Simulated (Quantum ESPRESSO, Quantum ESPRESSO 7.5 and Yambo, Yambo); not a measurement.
# Quasiparticle gap of TePb (Fm-3m) in Yambo

Aim: the G0W0 gap of TePb (Fm-3m) on PBE, step by step.

Main program and level: Quantum ESPRESSO 7.5 and Yambo 5.3.0; PBE and many-body steps on it, plane waves.

**What was measured.**

- Gap 0.19 eV: direct gap at L; earlier experiment (Expt. column of Table 1); 4 K; bulk crystal (literature value) (quoted in “Electronic band structure of epitaxial PbTe (111) thin films observed by angle-resolved photoemission spectroscopy”, 2017, arxiv:1704.07516).

- Gap 0.37 eV: thermally activated gap from Seebeck maximum; Seebeck coefficient maximum; bulk crystal (Bridgman-grown p-type crystal, maximum near 450-500 K) (“Site-Specific Contributions to the Band Inversion in a Topological Crystalline Insulator”, 2015, arxiv:1506.06328).

- Gap 0.32 eV: direct gap at L; earlier experiment (Expt. column of Table 1); 300 K; bulk crystal (literature value) (quoted in “Electronic band structure of epitaxial PbTe (111) thin films observed by angle-resolved photoemission spectroscopy”, 2017, arxiv:1704.07516).

## (1) The structure

The structure is cubic, space group Fm-3m (No. 225). Conventional cell: a = 6.462 Å, b = 6.462 Å, c = 6.462 Å, α = 90.00°, β = 90.00°, γ = 90.00°. Te has 6 Pb at 3.23 Å nearest. Pb has 6 Te at 3.23 Å nearest. Farther neighbours and most contacts between anions are not listed.

The cell and positions come from the Crystallography Open Database and are kept as given unless a step says otherwise. Spin-orbit coupling is left out unless a step names it.

## (2) Ground state

This step: Quantum ESPRESSO 7.5; DFT, PBE, plane waves, norm-conserving pseudopotentials.

The ground-state density comes first.

pw.in reads:

```
&control
  calculation = 'scf'
  prefix = 'x'
  outdir = 'o'
  pseudo_dir = 'pseudo'
/
&system
  ibrav = 0
  nat = 2
  ntyp = 2
  ecutwfc = 88.0
  nbnd = 28
  force_symmorphic = .true.
/
&electrons
  conv_thr = 1e-10
  electron_maxstep = 80
  mixing_beta = 0.5
/
ATOMIC_SPECIES
  Te 127.6 Te.upf
  Pb 207.2 Pb.upf
CELL_PARAMETERS angstrom
  -0.0000000000 3.2310000000 3.2310000000
  3.2310000000 0.0000000000 3.2310000000
  3.2310000000 3.2310000000 0.0000000000
ATOMIC_POSITIONS crystal
  Te 0.5000000000 0.5000000000 0.5000000000
  Pb 0.0000000000 0.0000000000 0.0000000000
K_POINTS automatic
  6 6 6 0 0 0
```

On the command line:

```bash
OMP_NUM_THREADS=1 mpirun -n 8 pw.x -nk 8 -in pw.in > pw.out
```

Log:

```text
Program PWSCF v.7.5 starts

     This program is part of the open-source Quantum ESPRESSO suite
     for quantum simulation of materials; please cite
         "P. Giannozzi et al., J. Phys.:Condens. Matter 21 395502 (2009);
         "P. Giannozzi et al., J. Phys.:Condens. Matter 29 465901 (2017);
         "P. Giannozzi et al., J. Chem. Phys. 152 154105 (2020);
     in publications or presentations arising from this work. More details at
     Message from routine setup:
     using ibrav=0 with symmetry is DISCOURAGED, use correct ibrav instead

     G-vector sticks info

     bravais-lattice index     =            0
     lattice parameter (alat)  =       8.6348  a.u.
     unit-cell volume          =     455.2369 (a.u.)^3
     number of atoms/cell      =            2
     number of atomic types    =            2
     number of electrons       =        46.00
     number of Kohn-Sham states=           28
     kinetic-energy cutoff     =      88.0000  Ry
     charge density cutoff     =     352.0000  Ry
     scf convergence threshold =      1.0E-10
     mixing beta               =       0.5000
     number of iterations used =            8  plain     mixing
     Exchange-correlation= PBE
                           (   1   4   3   4   0   0   0)

     celldm(1)=   8.634771  celldm(2)=   0.000000  celldm(3)=   0.000000
     celldm(4)=   0.000000  celldm(5)=   0.000000  celldm(6)=   0.000000

     crystal axes: (cart. coord. in units of alat)
               a(1) = (  -0.000000   0.707107   0.707107 )
               a(2) = (   0.707107   0.000000   0.707107 )
               a(3) = (   0.707107   0.707107   0.000000 )

     reciprocal axes: (cart. coord. in units 2 pi/alat)
               b(1) = ( -0.707107  0.707107  0.707107 )
               b(2) = (  0.707107 -0.707107  0.707107 )
               b(3) = (  0.707107  0.707107 -0.707107 )
     Pseudo is Norm-conserving + core correction, Zval = 24.0
     Generated using ONCVPSP code by D. R. Hamann
     Using radial grid of 1294 points,  8 beta functions with:
     Pseudo is Norm-conserving + core correction, Zval = 22.0
     Generated using ONCVPSP code by D. R. Hamann
     Using radial grid of 1692 points,  7 beta functions with:
     Te               24.00   127.60000     Te( 1.00)
     Pb               22.00   207.20000     Pb( 1.00)

     48 Sym. Ops., with inversion, found

   Cartesian axes

     site n.     atom                  positions (alat units)
         1        Te     tau(   1) = (   0.7071068   0.7071068   0.7071068  )
         2        Pb     tau(   2) = (   0.0000000   0.0000000   0.0000000  )

     number of k points=    16
                       cart. coord. in units 2pi/alat
        k(    1) = (   0.0000000   0.0000000   0.0000000), wk =   0.0092593
        k(    2) = (   0.1178511   0.1178511  -0.1178511), wk =   0.0740741
        k(    3) = (   0.2357023   0.2357023  -0.2357023), wk =   0.0740741
        k(    4) = (  -0.3535534  -0.3535534   0.3535534), wk =   0.0370370
        k(    5) = (   0.2357023   0.0000000  -0.0000000), wk =   0.0555556
        k(    6) = (   0.3535534   0.1178511  -0.1178511), wk =   0.2222222
        k(    7) = (  -0.2357023  -0.4714045   0.4714045), wk =   0.2222222
        k(    8) = (  -0.1178511  -0.3535534   0.3535534), wk =   0.2222222
        k(    9) = (   0.0000000  -0.2357023   0.2357023), wk =   0.1111111
        k(   10) = (   0.4714045   0.0000000  -0.0000000), wk =   0.0555556
     [... 4 further rows ...]
        k(   15) = (  -0.1178511  -0.3535534   0.5892557), wk =   0.2222222
        k(   16) = (  -0.7071068   0.2357023   0.0000000), wk =   0.1111111

     Dense  grid:    50701 G-vectors     FFT dimensions: (  54,  54,  54)

     Initial potential from superposition of free atoms

     starting charge      45.9976, renormalised to      46.0000
     Starting wfcs are   26 randomized atomic wfcs +    2 random wfcs

     per-process dynamical memory:    40.2 Mb

     Self-consistent Calculation

     iteration #  1     ecut=    88.00 Ry     beta= 0.50

     Threshold (ethr) on eigenvalues was too large:
     Diagonalizing with lowered threshold

     total energy              =    -980.61845912 Ry
     estimated scf accuracy    <       0.03309965 Ry

     iteration #  2     ecut=    88.00 Ry     beta= 0.50

     total energy              =    -980.62593971 Ry
     estimated scf accuracy    <       0.00284529 Ry

     iteration #  3     ecut=    88.00 Ry     beta= 0.50

     total energy              =    -980.62653722 Ry
     estimated scf accuracy    <       0.00039738 Ry

     iteration #  4     ecut=    88.00 Ry     beta= 0.50

     total energy              =    -980.62657495 Ry
     estimated scf accuracy    <       0.00001884 Ry

     iteration #  5     ecut=    88.00 Ry     beta= 0.50

     total energy              =    -980.62657834 Ry
     estimated scf accuracy    <       0.00000095 Ry

     iteration #  6     ecut=    88.00 Ry     beta= 0.50

     total energy              =    -980.62657856 Ry
     estimated scf accuracy    <       0.00000004 Ry

     iteration #  7     ecut=    88.00 Ry     beta= 0.50

     total energy              =    -980.62657857 Ry
     estimated scf accuracy    <       0.00000002 Ry

     iteration #  8     ecut=    88.00 Ry     beta= 0.50

     total energy              =    -980.62657858 Ry
     estimated scf accuracy    <          7.5E-10 Ry

     iteration #  9     ecut=    88.00 Ry     beta= 0.50

     End of self-consistent calculation

          k = 0.0000 0.0000 0.0000 (  6375 PWs)   bands (ev):

  -148.2927-129.0559 -98.3157 -98.3157 -98.3157 -70.7414 -70.7414 -70.7414
   -25.5802 -25.5802 -25.5751 -25.5751 -25.5751  -6.1430  -6.1430  -6.1347
    -6.1347  -6.1347  -1.4352   4.9817   9.2393   9.2393   9.2393  14.6642
    14.6642  14.6642  16.4103  16.4103

          k = 0.1179 0.1179-0.1179 (  6321 PWs)   bands (ev):

  -148.2927-129.0559 -98.3157 -98.3157 -98.3157 -70.7414 -70.7414 -70.7414
   -25.5797 -25.5797 -25.5745 -25.5745 -25.5744  -6.1466  -6.1466  -6.1340
    -6.1308  -6.1308  -1.1991   4.2545   9.3109   9.3109   9.6289  13.4867
    13.7295  13.7295  16.2615  16.9212

          k = 0.2357 0.2357-0.2357 (  6345 PWs)   bands (ev):

  -148.2927-129.0559 -98.3157 -98.3157 -98.3157 -70.7414 -70.7414 -70.7414
   -25.5798 -25.5798 -25.5745 -25.5744 -25.5744  -6.1547  -6.1547  -6.1330
    -6.1220  -6.1220  -0.5547   2.8601   9.5241   9.5241  10.2056  12.0489
    12.4407  12.4407  17.2070  18.2944

          k =-0.3536-0.3536 0.3536 (  6322 PWs)   bands (ev):

     [... further k-points ...]

     highest occupied, lowest unoccupied level (ev):    10.5849   11.3227

!    total energy              =    -980.62657858 Ry
     estimated scf accuracy    <          2.0E-11 Ry

     The total energy is the sum of the following terms:
     one-electron contribution =    -667.06104460 Ry
     hartree contribution      =     318.98060320 Ry
     xc contribution           =    -140.32520462 Ry
     ewald contribution        =    -492.22093255 Ry

     convergence has been achieved in   9 iterations

     XML data file, charge density, pseudopotentials, collected wavefunctions

=------------------------------------------------------------------------------=
   JOB DONE.
=------------------------------------------------------------------------------=
```

Run time: 10 s. Hardware: 8 MPI ranks of Arm Neoverse V1, shared host; peak memory 0.69 GiB.

Numbers from this step:

* total energy: -13342.1043 eV
* gap: 0.7378 eV
* k of the valence top: 0, 0, -0.5
* k of the conduction bottom: 0, 0, -0.5
* least direct gap: 0.7378 eV

The gap is direct, at (0.000, 0.000, -0.500).

## (3) Bands along the symmetry lines

The cheap functional maps the bands first; the places of the edges decide which points the dearer methods must see.

pw.in reads:

```
&control
  calculation = 'bands'
  prefix = 'x'
  outdir = 'o'
  pseudo_dir = 'pseudo'
/
&system
  ibrav = 0
  nat = 2
  ntyp = 2
  ecutwfc = 88.0
  nbnd = 29
  force_symmorphic = .true.
/
&electrons
  conv_thr = 1e-9
  electron_maxstep = 80
  diago_full_acc = .true.
  diago_thr_init = 5e-6
/
ATOMIC_SPECIES
  Te 127.6 Te.upf
  Pb 207.2 Pb.upf
CELL_PARAMETERS angstrom
  -0.0000000000 3.2310000000 3.2310000000
  3.2310000000 0.0000000000 3.2310000000
  3.2310000000 3.2310000000 0.0000000000
ATOMIC_POSITIONS crystal
  Te 0.5000000000 0.5000000000 0.5000000000
  Pb 0.0000000000 0.0000000000 0.0000000000
K_POINTS crystal
  50
  0.00000000 0.00000000 0.00000000 1
  0.06250000 0.00000000 0.06250000 1
  0.12500000 0.00000000 0.12500000 1
  0.18750000 0.00000000 0.18750000 1
  0.25000000 0.00000000 0.25000000 1
  0.31250000 0.00000000 0.31250000 1
  0.37500000 0.00000000 0.37500000 1
  0.43750000 0.00000000 0.43750000 1
  0.50000000 0.00000000 0.50000000 1
  0.51562500 0.03125000 0.51562500 1
  0.53125000 0.06250000 0.53125000 1
  0.54687500 0.09375000 0.54687500 1
  0.56250000 0.12500000 0.56250000 1
  0.57812500 0.15625000 0.57812500 1
  0.59375000 0.18750000 0.59375000 1
  0.60937500 0.21875000 0.60937500 1
  0.62500000 0.25000000 0.62500000 1
  0.37500000 0.37500000 0.75000000 1
  0.32812500 0.32812500 0.65625000 1
  0.28125000 0.28125000 0.56250000 1
  0.23437500 0.23437500 0.46875000 1
  0.18750000 0.18750000 0.37500000 1
  0.14062500 0.14062500 0.28125000 1
  0.09375000 0.09375000 0.18750000 1
  0.04687500 0.04687500 0.09375000 1
  0.00000000 0.00000000 0.00000000 1
  0.06250000 0.06250000 0.06250000 1
  0.12500000 0.12500000 0.12500000 1
  0.18750000 0.18750000 0.18750000 1
  0.25000000 0.25000000 0.25000000 1
  0.31250000 0.31250000 0.31250000 1
  0.37500000 0.37500000 0.37500000 1
  0.43750000 0.43750000 0.43750000 1
  0.50000000 0.50000000 0.50000000 1
  0.50000000 0.46875000 0.53125000 1
  0.50000000 0.43750000 0.56250000 1
  0.50000000 0.40625000 0.59375000 1
  0.50000000 0.37500000 0.62500000 1
  0.50000000 0.34375000 0.65625000 1
  0.50000000 0.31250000 0.68750000 1
  0.50000000 0.28125000 0.71875000 1
  0.50000000 0.25000000 0.75000000 1
  0.50000000 0.21875000 0.71875000 1
  0.50000000 0.18750000 0.68750000 1
  0.50000000 0.15625000 0.65625000 1
  0.50000000 0.12500000 0.62500000 1
  0.50000000 0.09375000 0.59375000 1
  0.50000000 0.06250000 0.56250000 1
  0.50000000 0.03125000 0.53125000 1
  0.50000000 0.00000000 0.50000000 1
```

Log:

```text
[banner, memory and clock lines left out]
Program PWSCF v.7.5 starts

     Atomic positions and unit cell read from directory:
     o/x.save/

     Message from routine setup:
     using ibrav=0 with symmetry is DISCOURAGED, use correct ibrav instead

     G-vector sticks info

     bravais-lattice index     =            0
     lattice parameter (alat)  =       8.6348  a.u.
     unit-cell volume          =     455.2369 (a.u.)^3
     number of atoms/cell      =            2
     number of atomic types    =            2
     number of electrons       =        46.00
     number of Kohn-Sham states=           29
     kinetic-energy cutoff     =      88.0000  Ry
     charge density cutoff     =     352.0000  Ry
     Exchange-correlation= PBE
                           (   1   4   3   4   0   0   0)

     celldm(1)=   8.634771  celldm(2)=   0.000000  celldm(3)=   0.000000
     celldm(4)=   0.000000  celldm(5)=   0.000000  celldm(6)=   0.000000

     crystal axes: (cart. coord. in units of alat)
               a(1) = (  -0.000000   0.707107   0.707107 )
               a(2) = (   0.707107   0.000000   0.707107 )
               a(3) = (   0.707107   0.707107   0.000000 )

     reciprocal axes: (cart. coord. in units 2 pi/alat)
               b(1) = ( -0.707107  0.707107  0.707107 )
               b(2) = (  0.707107 -0.707107  0.707107 )
               b(3) = (  0.707107  0.707107 -0.707107 )
     Pseudo is Norm-conserving + core correction, Zval = 24.0
     Generated using ONCVPSP code by D. R. Hamann
     Using radial grid of 1294 points,  8 beta functions with:
     Pseudo is Norm-conserving + core correction, Zval = 22.0
     Generated using ONCVPSP code by D. R. Hamann
     Using radial grid of 1692 points,  7 beta functions with:
     Te               24.00   127.60000     Te( 1.00)
     Pb               22.00   207.20000     Pb( 1.00)

     48 Sym. Ops., with inversion, found

   Cartesian axes

     site n.     atom                  positions (alat units)
         1        Te     tau(   1) = (   0.7071068   0.7071068   0.7071068  )
         2        Pb     tau(   2) = (   0.0000000   0.0000000   0.0000000  )

     number of k points=    50
                       cart. coord. in units 2pi/alat
        k(    1) = (   0.0000000   0.0000000   0.0000000), wk =   0.0400000
        k(    2) = (   0.0000000   0.0883883   0.0000000), wk =   0.0400000
        k(    3) = (   0.0000000   0.1767767   0.0000000), wk =   0.0400000
[...]
[... 38 further rows ...]
        k(   49) = (   0.0441942   0.7071068   0.0000000), wk =   0.0400000
        k(   50) = (   0.0000000   0.7071068   0.0000000), wk =   0.0400000

     Dense  grid:    50701 G-vectors     FFT dimensions: (  54,  54,  54)

     The potential is recalculated from file :
     o/x.save/charge-density

     Starting wfcs are   26 randomized atomic wfcs +    3 random wfcs

     Band Structure Calculation

     End of band structure calculation

          k = 0.0000 0.0000 0.0000 (  6375 PWs)   bands (ev):

  -148.2927-129.0558 -98.3157 -98.3157 -98.3157 -70.7414 -70.7414 -70.7414
   -25.5802 -25.5802 -25.5751 -25.5751 -25.5751  -6.1430  -6.1430  -6.1347
    -6.1347  -6.1347  -1.4352   4.9817   9.2393   9.2393   9.2393  14.6642
    14.6642  14.6642  16.4103  16.4103  16.4103

          k = 0.0000 0.0884 0.0000 (  6315 PWs)   bands (ev):

  -148.2927-129.0558 -98.3157 -98.3157 -98.3157 -70.7414 -70.7414 -70.7414
   -25.5797 -25.5797 -25.5746 -25.5745 -25.5745  -6.1446  -6.1426  -6.1350
[...]
14.6610  14.6610  16.1111  16.6310  16.6310

          k = 0.0000 0.1768 0.0000 (  6326 PWs)   bands (ev):

  -148.2927-129.0558 -98.3157 -98.3157 -98.3157 -70.7414 -70.7414 -70.7414
[...]
14.7023  14.7023  15.5851  17.2182  17.2182

          k =-0.0000 0.2652 0.0000 (  6326 PWs)   bands (ev):

[...]
k = 0.0000 0.4419-0.0000 (  6354 PWs)   bands (ev):

[...]
k =-0.0000 0.5303 0.0000 (  6330 PWs)   bands (ev):

[...]
k = 0.0000 0.6187-0.0000 (  6358 PWs)   bands (ev):

[...]
k = 0.4640 0.4640-0.0000 (  6365 PWs)   bands (ev):

[...]
k = 0.3315 0.3315-0.0000 (  6355 PWs)   bands (ev):

[...]
k = 0.3094 0.7071-0.0000 (  6340 PWs)   bands (ev):

[...]
k = 0.2210 0.7071-0.0000 (  6356 PWs)   bands (ev):

[...]
k = 0.1768 0.7071-0.0000 (  6340 PWs)   bands (ev):

[...]
k = 0.0442 0.7071 0.0000 (  6368 PWs)   bands (ev):

  -148.2927-129.0559 -98.3157 -98.3157 -98.3157 -70.7414 -70.7414 -70.7414
[...]
15.8995  16.0775  17.2616  20.9383  21.3203

          k = 0.0000 0.7071 0.0000 (  6346 PWs)   bands (ev):

  -148.2927-129.0559 -98.3157 -98.3157 -98.3157 -70.7414 -70.7414 -70.7414
   -25.5802 -25.5793 -25.5749 -25.5740 -25.5740  -6.2058  -6.1444  -6.1319
    -6.1090  -6.1090   0.2444   3.2908   6.0913   7.7878   7.7878  13.8880
    16.0585  16.0585  17.2894  20.8542  21.6204

     XML data file, pseudopotentials, collected wavefunctions
```

Run time: 7.4 s. Hardware: 8 MPI ranks; peak memory 0.6 GiB; 58 s of CPU time.

This step gave:

```
gap                        : 0.7378 eV
k of the valence top       : 0.5, 0.5, 0.5
k of the conduction bottom : 0.5, 0.5, 0.5
least direct gap           : 0.7378 eV
```

The gap is 0.738 eV, as in the run before at this level.

The electronic bands at the labelled points (eV, zero at the top of the highest filled band):

```csv
point,band 20,band 21,band 22,band 23,band 24,band 25,band 26,band 27
Γ,-5.60,-1.35,-1.35,-1.35,4.08,4.08,4.08,5.83
halfway,-6.85,-2.15,-2.15,-1.40,2.60,4.07,4.50,4.50
X,-7.29,-4.49,-2.80,-2.80,3.30,5.47,5.47,6.70
halfway,-7.52,-4.40,-2.67,-2.59,3.61,4.91,5.05,6.49
U,-7.96,-4.11,-2.30,-2.08,3.58,3.79,5.14,5.95
jump to K,-7.96,-4.11,-2.30,-2.08,3.58,3.79,5.14,5.95
halfway,-7.31,-2.46,-0.76,-0.14,1.34,1.64,4.24,6.13
Γ,-5.60,-1.35,-1.35,-1.35,4.08,4.08,4.08,5.83
halfway,-7.02,-1.18,-1.18,-0.65,2.13,2.46,2.46,5.97
L,-8.59,-0.89,-0.89,0.00,0.74,1.28,1.28,8.39
halfway,-8.32,-2.77,-2.56,-0.46,1.34,3.57,4.03,6.85
W,-7.98,-3.78,-3.78,-0.36,1.68,5.23,5.23,6.85
halfway,-7.66,-4.30,-3.13,-1.85,3.67,3.92,5.79,6.29
X,-7.29,-4.49,-2.80,-2.80,3.30,5.47,5.47,6.70
```

The electronic bands as a text plot (rows in eV, shown from -8.0 to 5.8 only):

```
    5.5 |++        ++++    +     +++++++++++               ++++++
    5.0 |  ++   +++    ++++ ++                         +++++   +
    4.4 |  +++++        +     +++                      +    + +
    3.8 |++   ++++     ++++      ++++++++             +      ++
    3.2 | +       +++++                  +++         +         ++
    2.7 |     ++           +       ++      ++       ++      +
    2.1 |  ++               ++   ++         +++     +      +
    1.5 |    +                +++            +++++++ ++++++
    0.9 |                                      ++++++
    0.4 |
   -0.2 |    *                *****          **************
   -0.8 |  **               *********      **  *****       **
   -1.4 |**** **           ***     ************   ***
   -2.0 |    ***         ***     **                 **       **
   -2.5 |       ***********     *                    **        **
   -3.1 |                   ****                       *     ****
   -3.7 |         *        *                            *****
   -4.3 |          ********                                 *****
   -4.8 |
   -5.4 |*                            **
   -6.0 | ***                      ***  ***
   -6.6 |    *                   **        *
   -7.1 |     *********         *           *                  **
   -7.7 |              ****   **             **           *****
         Γ           X  U|K            Γ         L        W     X
```

(Part 1 of 3 ends here.)

[Paths, hosts, dates, memory and timing lines, banners, echoed tables and standing remarks are left out of the program output.]

[Logs are printed without paths, hosts, clocks, repeated set-up lines and the standing remarks that a program may print on its own settings, such as how far it seeks lower states.]

[Runs of the session that timed out or met a known fault of the program may be left out.]

[Hosts, paths, dates, database ids (printed as entryN), source tags and the programs' standing remarks are cut or masked in the printed files.]
